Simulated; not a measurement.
# Preparing Ga2O3 (R-3c) as a host crystal, part 2 of 3

Aim: the runs on the perfect crystal Ga2O3 (R-3c) that a defect calculation needs first.

Plane-wave PAW DFT, PBEsol; relaxation of the host's cell and atoms; PAW set soft_1 (the session's first sound run).

So far. Step 3 (Dielectric tensors of the host): The principal values of the electronic dielectric tensor are 4.34, 4.48 and 4.48. The principal values of the static dielectric tensor are 13.08, 13.08 and 18.82.

## (4) Defect free supercell relaxed from its symmetric sites

This cell, the one that will hold the defects, is built from the relaxed host. Its coarser k-points can move the atoms a little, so it is relaxed from the symmetric sites, as the reference for the test of stability.

This step: plane-wave PAW DFT, PBEsol; relaxation of the defect-free supercell from its symmetric sites; PAW set soft_1.

System of this step: Ga2O3 (R-3c). The cell holds 80 atoms: 32 Ga and 48 O. Cell: a = 10.665 Å, b = 10.665 Å, c = 10.665 Å, α = 55.9°, β = 55.9°, γ = 55.9°.

The input, pristine.symmetric/input.yaml:

```yaml
crystal:
  lattice:
    - [5.0010326721, 2.8873475928, 8.9658270437]
    - [-5.0010326721, 2.8873475928, 8.9658270437]
    - [0.0, -5.7746950856, 8.9658270759]
  atoms:
    - { symbol: Ga, position: [0.4278623356, 0.4278623356, 0.4278623356] }
    - { symbol: Ga, position: [0.3221376644, 0.3221376644, 0.3221376644] }
    - { symbol: Ga, position: [0.0721376644, 0.0721376644, 0.0721376644] }
    - { symbol: Ga, position: [0.1778623356, 0.1778623356, 0.1778623356] }
    - { symbol: O, position: [0.375, 0.2236078, 0.0263922] }
    - { symbol: O, position: [0.2236078, 0.0263922, 0.375] }
    - { symbol: O, position: [0.0263922, 0.375, 0.2236078] }
    - { symbol: O, position: [0.125, 0.2763922, 0.4736078] }
    - { symbol: O, position: [0.4736078, 0.125, 0.2763922] }
    - { symbol: O, position: [0.2763922, 0.4736078, 0.125] }
    - { symbol: Ga, position: [0.4278623356, 0.4278623356, 0.9278623356] }
    - { symbol: Ga, position: [0.3221376644, 0.3221376644, 0.8221376644] }
    - { symbol: Ga, position: [0.0721376644, 0.0721376644, 0.5721376644] }
    - { symbol: Ga, position: [0.1778623356, 0.1778623356, 0.6778623356] }
    - { symbol: O, position: [0.375, 0.2236078, 0.5263922] }
    - { symbol: O, position: [0.2236078, 0.0263922, 0.875] }
    - { symbol: O, position: [0.0263922, 0.375, 0.7236078] }
    - { symbol: O, position: [0.125, 0.2763922, 0.9736078] }
    - { symbol: O, position: [0.4736078, 0.125, 0.7763922] }
    - { symbol: O, position: [0.2763922, 0.4736078, 0.625] }
    - { symbol: Ga, position: [0.4278623356, 0.9278623356, 0.4278623356] }
    - { symbol: Ga, position: [0.3221376644, 0.8221376644, 0.3221376644] }
    - { symbol: Ga, position: [0.0721376644, 0.5721376644, 0.0721376644] }
    - { symbol: Ga, position: [0.1778623356, 0.6778623356, 0.1778623356] }
    - { symbol: O, position: [0.375, 0.7236078, 0.0263922] }
    - { symbol: O, position: [0.2236078, 0.5263922, 0.375] }
    - { symbol: O, position: [0.0263922, 0.875, 0.2236078] }
    - { symbol: O, position: [0.125, 0.7763922, 0.4736078] }
    - { symbol: O, position: [0.4736078, 0.625, 0.2763922] }
    - { symbol: O, position: [0.2763922, 0.9736078, 0.125] }
    - { symbol: Ga, position: [0.4278623356, 0.9278623356, 0.9278623356] }
    - { symbol: Ga, position: [0.3221376644, 0.8221376644, 0.8221376644] }
    - { symbol: Ga, position: [0.0721376644, 0.5721376644, 0.5721376644] }
    - { symbol: Ga, position: [0.1778623356, 0.6778623356, 0.6778623356] }
    - { symbol: O, position: [0.375, 0.7236078, 0.5263922] }
    - { symbol: O, position: [0.2236078, 0.5263922, 0.875] }
    - { symbol: O, position: [0.0263922, 0.875, 0.7236078] }
    - { symbol: O, position: [0.125, 0.7763922, 0.9736078] }
    - { symbol: O, position: [0.4736078, 0.625, 0.7763922] }
    - { symbol: O, position: [0.2763922, 0.9736078, 0.625] }
    - { symbol: Ga, position: [0.9278623356, 0.4278623356, 0.4278623356] }
    - { symbol: Ga, position: [0.8221376644, 0.3221376644, 0.3221376644] }
    - { symbol: Ga, position: [0.5721376644, 0.0721376644, 0.0721376644] }
    - { symbol: Ga, position: [0.6778623356, 0.1778623356, 0.1778623356] }
    - { symbol: O, position: [0.875, 0.2236078, 0.0263922] }
    - { symbol: O, position: [0.7236078, 0.0263922, 0.375] }
    - { symbol: O, position: [0.5263922, 0.375, 0.2236078] }
    - { symbol: O, position: [0.625, 0.2763922, 0.4736078] }
    - { symbol: O, position: [0.9736078, 0.125, 0.2763922] }
    - { symbol: O, position: [0.7763922, 0.4736078, 0.125] }
    - { symbol: Ga, position: [0.9278623356, 0.4278623356, 0.9278623356] }
    - { symbol: Ga, position: [0.8221376644, 0.3221376644, 0.8221376644] }
    - { symbol: Ga, position: [0.5721376644, 0.0721376644, 0.5721376644] }
    - { symbol: Ga, position: [0.6778623356, 0.1778623356, 0.6778623356] }
    - { symbol: O, position: [0.875, 0.2236078, 0.5263922] }
    - { symbol: O, position: [0.7236078, 0.0263922, 0.875] }
    - { symbol: O, position: [0.5263922, 0.375, 0.7236078] }
    - { symbol: O, position: [0.625, 0.2763922, 0.9736078] }
    - { symbol: O, position: [0.9736078, 0.125, 0.7763922] }
    - { symbol: O, position: [0.7763922, 0.4736078, 0.625] }
    - { symbol: Ga, position: [0.9278623356, 0.9278623356, 0.4278623356] }
    - { symbol: Ga, position: [0.8221376644, 0.8221376644, 0.3221376644] }
    - { symbol: Ga, position: [0.5721376644, 0.5721376644, 0.0721376644] }
    - { symbol: Ga, position: [0.6778623356, 0.6778623356, 0.1778623356] }
    - { symbol: O, position: [0.875, 0.7236078, 0.0263922] }
    - { symbol: O, position: [0.7236078, 0.5263922, 0.375] }
    - { symbol: O, position: [0.5263922, 0.875, 0.2236078] }
    - { symbol: O, position: [0.625, 0.7763922, 0.4736078] }
    - { symbol: O, position: [0.9736078, 0.625, 0.2763922] }
    - { symbol: O, position: [0.7763922, 0.9736078, 0.125] }
    - { symbol: Ga, position: [0.9278623356, 0.9278623356, 0.9278623356] }
    - { symbol: Ga, position: [0.8221376644, 0.8221376644, 0.8221376644] }
    - { symbol: Ga, position: [0.5721376644, 0.5721376644, 0.5721376644] }
    - { symbol: Ga, position: [0.6778623356, 0.6778623356, 0.6778623356] }
    - { symbol: O, position: [0.875, 0.7236078, 0.5263922] }
    - { symbol: O, position: [0.7236078, 0.5263922, 0.875] }
    - { symbol: O, position: [0.5263922, 0.875, 0.7236078] }
    - { symbol: O, position: [0.625, 0.7763922, 0.9736078] }
    - { symbol: O, position: [0.9736078, 0.625, 0.7763922] }
    - { symbol: O, position: [0.7763922, 0.9736078, 0.625] }
basis:
  ecutwfc: 420
  xc_grid: 2
hamiltonian:
  xc: pbesol
  pseudopotentials: { kind: paw, paw: { folder: soft_1 }, xc_functional: pbe }
kpoints:
  mp_grid: { grid: [1, 1, 1], shift: [0.25, 0.25, 0.25] }
scf:
  occupations: { method: fermi_dirac, width: 0.01 }
  max_iter: 80
output:
  forces: true
relax:
  f_tol: 0.01
  max_steps: 60
  escape_saddle: false
checkpoint:
  write: "../pristine.symmetric.run"
  compress: false
  write_wavefunctions: false
  write_every: 100000
```

On the command line:

```bash
dft run input.yaml --threads 4 --pin off --max-ram 15073MiB --backend cpu --events-out ev --progress --plain --runs-dir out
```

Numbers of over 12 decimals in the logs are rounded to 6 here.

The program printed:

```text
[...]
Crystal: 80 atoms, lattice volume = 776.784 Å³
Basis set: ecut = 420 eV, 15215 PW (Γ), exchange–correlation on 144×144×144 points (8 copies of the dense FFT grid, shifted against one another)
Bands: 432, of which v1, the nominal top of the filled ones, is band 352 counted from 1 (351 counted from 0)
Symmetry: 96 space group operations
[...]
k-points: 1
[...]
SCF iter   1: F=—  HF=-146750.169515 eV  |F-HF|=—  |Δ(HF+E_count)|=         —  Δρ=1.20e-1  dr2=4.65e1  ethr=3.10e-3  ⟨swp⟩=5.0  Hψ=1435  notcnv=0  defer=4
[...]
SCF iter   8: F=-146733.716947 eV  HF=-146733.716946 eV  |F-HF|=1.11e-6  |Δ(HF+E_count)|=   3.42e-5  Δρ=1.57e-5  dr2=2.24e-6  ethr=3.55e-10  ⟨swp⟩=3.0  Hψ=1656  notcnv=0
SCF 1 converged in 8 iterations: F = -146733.716947 eV  dr2 = 2.24e-6
[...]
relax step   1: F+E_penalty+E_count = -146733.71694662 eV  Δ(F+E_penalty+E_count) = +0.000e0 eV  max|allowed force component| = 2.931e-2 eV/Å  Δτ_max = 0.0000 Å  (8 SCF iters, dr2 threshold 2.50e-6 eV, accepted)
[...]
SCF iter   5: F=-146733.717992 eV  HF=-146733.717992 eV  |F-HF|=2.83e-8  |Δ(HF+E_count)|=   2.39e-7  Δρ=2.15e-6  dr2=2.34e-8  ethr=1.42e-11  ⟨swp⟩=3.0  Hψ=1696  notcnv=0
SCF 2 converged in 5 iterations: F = -146733.717992 eV  dr2 = 2.34e-8
relax step   2: F+E_penalty+E_count = -146733.71799213 eV  Δ(F+E_penalty+E_count) = -1.046e-3 eV  max|allowed force component| = 8.941e-3 eV/Å  Δτ_max = 0.0014 Å  (5 SCF iters, accepted)
SCF converged after 5 iterations
Free energy (F): -146733.717992 eV
[...]
Internal energy: -146733.717992 eV  (E = F + TS)
E sigma→0 (E₀):  -146733.717992 eV
Fermi energy:    10.443478 eV
[...]
--- Forces (eV/Å), atoms counted from 1 ---
  atom   1  Ga    -0.00000000     0.00000000     0.00894055
  atom   2  Ga    -0.00000000    -0.00000000    -0.00894055
  atom   3  Ga     0.00000000    -0.00000000    -0.00894055
  atom   4  Ga     0.00000000     0.00000000     0.00894055
  atom   5  O      0.00378298    -0.00655231     0.00000000
  atom   6  O     -0.00756596     0.00000000     0.00000000
  atom   7  O      0.00378298     0.00655231    -0.00000000
  atom   8  O     -0.00378298     0.00655231    -0.00000000
  atom   9  O     -0.00378298    -0.00655231     0.00000000
  atom  10  O      0.00756596    -0.00000000    -0.00000000
  atom  11  Ga    -0.00000000     0.00000000     0.00894055
  atom  12  Ga    -0.00000000    -0.00000000    -0.00894055
  atom  13  Ga     0.00000000    -0.00000000    -0.00894055
  atom  14  Ga     0.00000000     0.00000000     0.00894055
  atom  15  O      0.00378298    -0.00655231     0.00000000
  atom  16  O     -0.00756596     0.00000000     0.00000000
  atom  17  O      0.00378298     0.00655231    -0.00000000
  atom  18  O     -0.00378298     0.00655231    -0.00000000
  atom  19  O     -0.00378298    -0.00655231     0.00000000
  atom  20  O      0.00756596    -0.00000000    -0.00000000
  atom  21  Ga    -0.00000000     0.00000000     0.00894055
  atom  22  Ga    -0.00000000    -0.00000000    -0.00894055
  atom  23  Ga     0.00000000    -0.00000000    -0.00894055
  atom  24  Ga    -0.00000000     0.00000000     0.00894055
  atom  25  O      0.00378298    -0.00655231     0.00000000
  atom  26  O     -0.00756596     0.00000000    -0.00000000
  atom  27  O      0.00378298     0.00655231    -0.00000000
  atom  28  O     -0.00378298     0.00655231    -0.00000000
  atom  29  O     -0.00378298    -0.00655231     0.00000000
  atom  30  O      0.00756596    -0.00000000    -0.00000000
  atom  31  Ga    -0.00000000     0.00000000     0.00894055
  atom  32  Ga    -0.00000000    -0.00000000    -0.00894055
  atom  33  Ga     0.00000000    -0.00000000    -0.00894055
  atom  34  Ga     0.00000000     0.00000000     0.00894055
  atom  35  O      0.00378298    -0.00655231     0.00000000
  atom  36  O     -0.00756596     0.00000000     0.00000000
  atom  37  O      0.00378298     0.00655231    -0.00000000
  atom  38  O     -0.00378298     0.00655231    -0.00000000
  atom  39  O     -0.00378298    -0.00655231     0.00000000
  atom  40  O      0.00756596    -0.00000000    -0.00000000
[...]
atom  69  O     -0.00378298    -0.00655231     0.00000000
  atom  70  O      0.00756596    -0.00000000    -0.00000000
  atom  71  Ga    -0.00000000     0.00000000     0.00894055
  atom  72  Ga     0.00000000    -0.00000000    -0.00894055
  atom  73  Ga     0.00000000    -0.00000000    -0.00894055
  atom  74  Ga     0.00000000     0.00000000     0.00894055
  atom  75  O      0.00378298    -0.00655231     0.00000000
  atom  76  O     -0.00756596     0.00000000     0.00000000
  atom  77  O      0.00378298     0.00655231    -0.00000000
  atom  78  O     -0.00378298     0.00655231    -0.00000000
  atom  79  O     -0.00378298    -0.00655231     0.00000000
  atom  80  O      0.00756596    -0.00000000    -0.00000000
  max |Σ_I F_I| component: 8.67e-18 eV/Å
--- Relaxed structure (2 steps of the walk, 2 accepted, 0 SCFs on fresh bases) ---
  F+E_penalty+E_count = -146733.71799213 eV   max|allowed force component| = 8.941e-3 eV/Å
  atoms:
    - { symbol: Ga, position: [0.427827, 0.427827, 0.427827] }
    - { symbol: Ga, position: [0.322173, 0.322173, 0.322173] }
    - { symbol: Ga, position: [0.072173, 0.072173, 0.072173] }
    - { symbol: Ga, position: [0.177827, 0.177827, 0.177827] }
    - { symbol: O, position: [0.375, 0.223468, 0.026532] }
    - { symbol: O, position: [0.223468, 0.026532, 0.375000] }
    - { symbol: O, position: [0.026532, 0.375, 0.223468] }
    - { symbol: O, position: [0.125, 0.276532, 0.473468] }
    - { symbol: O, position: [0.473468, 0.125000, 0.276532] }
    - { symbol: O, position: [0.276532, 0.473468, 0.125000] }
    - { symbol: Ga, position: [0.427827, 0.427827, 0.927827] }
    - { symbol: Ga, position: [0.322173, 0.322173, 0.822173] }
    - { symbol: Ga, position: [0.072173, 0.072173, 0.572173] }
    - { symbol: Ga, position: [0.177827, 0.177827, 0.677827] }
    - { symbol: O, position: [0.375, 0.223468, 0.526532] }
    - { symbol: O, position: [0.223468, 0.026532, 0.875] }
    - { symbol: O, position: [0.026532, 0.375, 0.723468] }
    - { symbol: O, position: [0.125, 0.276532, 0.973468] }
    - { symbol: O, position: [0.473468, 0.125000, 0.776532] }
    - { symbol: O, position: [0.276532, 0.473468, 0.625] }
    - { symbol: Ga, position: [0.427827, 0.927827, 0.427827] }
    - { symbol: Ga, position: [0.322173, 0.822173, 0.322173] }
    - { symbol: Ga, position: [0.072173, 0.572173, 0.072173] }
    - { symbol: Ga, position: [0.177827, 0.677827, 0.177827] }
    - { symbol: O, position: [0.375, 0.723468, 0.026532] }
    - { symbol: O, position: [0.223468, 0.526532, 0.375] }
    - { symbol: O, position: [0.026532, 0.875000, 0.223468] }
    - { symbol: O, position: [0.125000, 0.776532, 0.473468] }
    - { symbol: O, position: [0.473468, 0.625, 0.276532] }
    - { symbol: O, position: [0.276532, 0.973468, 0.125000] }
    - { symbol: Ga, position: [0.427827, 0.927827, 0.927827] }
    - { symbol: Ga, position: [0.322173, 0.822173, 0.822173] }
    - { symbol: Ga, position: [0.072173, 0.572173, 0.572173] }
    - { symbol: Ga, position: [0.177827, 0.677827, 0.677827] }
    - { symbol: O, position: [0.375000, 0.723468, 0.526532] }
    - { symbol: O, position: [0.223468, 0.526532, 0.875000] }
    - { symbol: O, position: [0.026532, 0.875000, 0.723468] }
    - { symbol: O, position: [0.125000, 0.776532, 0.973468] }
    - { symbol: O, position: [0.473468, 0.625000, 0.776532] }
    - { symbol: O, position: [0.276532, 0.973468, 0.625000] }
    - { symbol: Ga, position: [0.927827, 0.427827, 0.427827] }
    - { symbol: Ga, position: [0.822173, 0.322173, 0.322173] }
    - { symbol: Ga, position: [0.572173, 0.072173, 0.072173] }
    - { symbol: Ga, position: [0.677827, 0.177827, 0.177827] }
    - { symbol: O, position: [0.875000, 0.223468, 0.026532] }
    - { symbol: O, position: [0.723468, 0.026532, 0.375] }
    - { symbol: O, position: [0.526532, 0.375, 0.223468] }
    - { symbol: O, position: [0.625, 0.276532, 0.473468] }
    - { symbol: O, position: [0.973468, 0.125000, 0.276532] }
    - { symbol: O, position: [0.776532, 0.473468, 0.125000] }
    - { symbol: Ga, position: [0.927827, 0.427827, 0.927827] }
    - { symbol: Ga, position: [0.822173, 0.322173, 0.822173] }
    - { symbol: Ga, position: [0.572173, 0.072173, 0.572173] }
    - { symbol: Ga, position: [0.677827, 0.177827, 0.677827] }
    - { symbol: O, position: [0.875, 0.223468, 0.526532] }
    - { symbol: O, position: [0.723468, 0.026532, 0.875000] }
    - { symbol: O, position: [0.526532, 0.375, 0.723468] }
    - { symbol: O, position: [0.625000, 0.276532, 0.973468] }
    - { symbol: O, position: [0.973468, 0.125, 0.776532] }
    - { symbol: O, position: [0.776532, 0.473468, 0.625000] }
    - { symbol: Ga, position: [0.927827, 0.927827, 0.427827] }
    - { symbol: Ga, position: [0.822173, 0.822173, 0.322173] }
    - { symbol: Ga, position: [0.572173, 0.572173, 0.072173] }
    - { symbol: Ga, position: [0.677827, 0.677827, 0.177827] }
    - { symbol: O, position: [0.875, 0.723468, 0.026532] }
    - { symbol: O, position: [0.723468, 0.526532, 0.375000] }
    - { symbol: O, position: [0.526532, 0.875000, 0.223468] }
    - { symbol: O, position: [0.625000, 0.776532, 0.473468] }
    - { symbol: O, position: [0.973468, 0.625000, 0.276532] }
    - { symbol: O, position: [0.776532, 0.973468, 0.125] }
    - { symbol: Ga, position: [0.927827, 0.927827, 0.927827] }
    - { symbol: Ga, position: [0.822173, 0.822173, 0.822173] }
    - { symbol: Ga, position: [0.572173, 0.572173, 0.572173] }
    - { symbol: Ga, position: [0.677827, 0.677827, 0.677827] }
    - { symbol: O, position: [0.875, 0.723468, 0.526532] }
    - { symbol: O, position: [0.723468, 0.526532, 0.875000] }
    - { symbol: O, position: [0.526532, 0.875000, 0.723468] }
    - { symbol: O, position: [0.625, 0.776532, 0.973468] }
    - { symbol: O, position: [0.973468, 0.625000, 0.776532] }
    - { symbol: O, position: [0.776532, 0.973468, 0.625] }
```

Run time: 22 s. Hardware: 4 threads of Arm Neoverse V1, shared host; peak memory 1.9 GiB; 75 s of CPU time.

Hardly anything moved in the relaxation; the energy changed by under 0.2 meV an atom.

(Continued in part 3 of 3.)

[Logs are printed without paths, hosts, clocks, repeated set-up lines and the standing remarks that a program may print on its own settings, such as how far it seeks lower states.]

[Hosts, paths, dates, database ids (printed as entryN), source tags and the programs' standing remarks are cut or masked in the printed files.]

[Runs of the host that timed out are not shown.]

[For some hosts the program warned that the k-mesh of the response run may be too coarse for force constants and the static dielectric constant; such warnings are not always shown.]
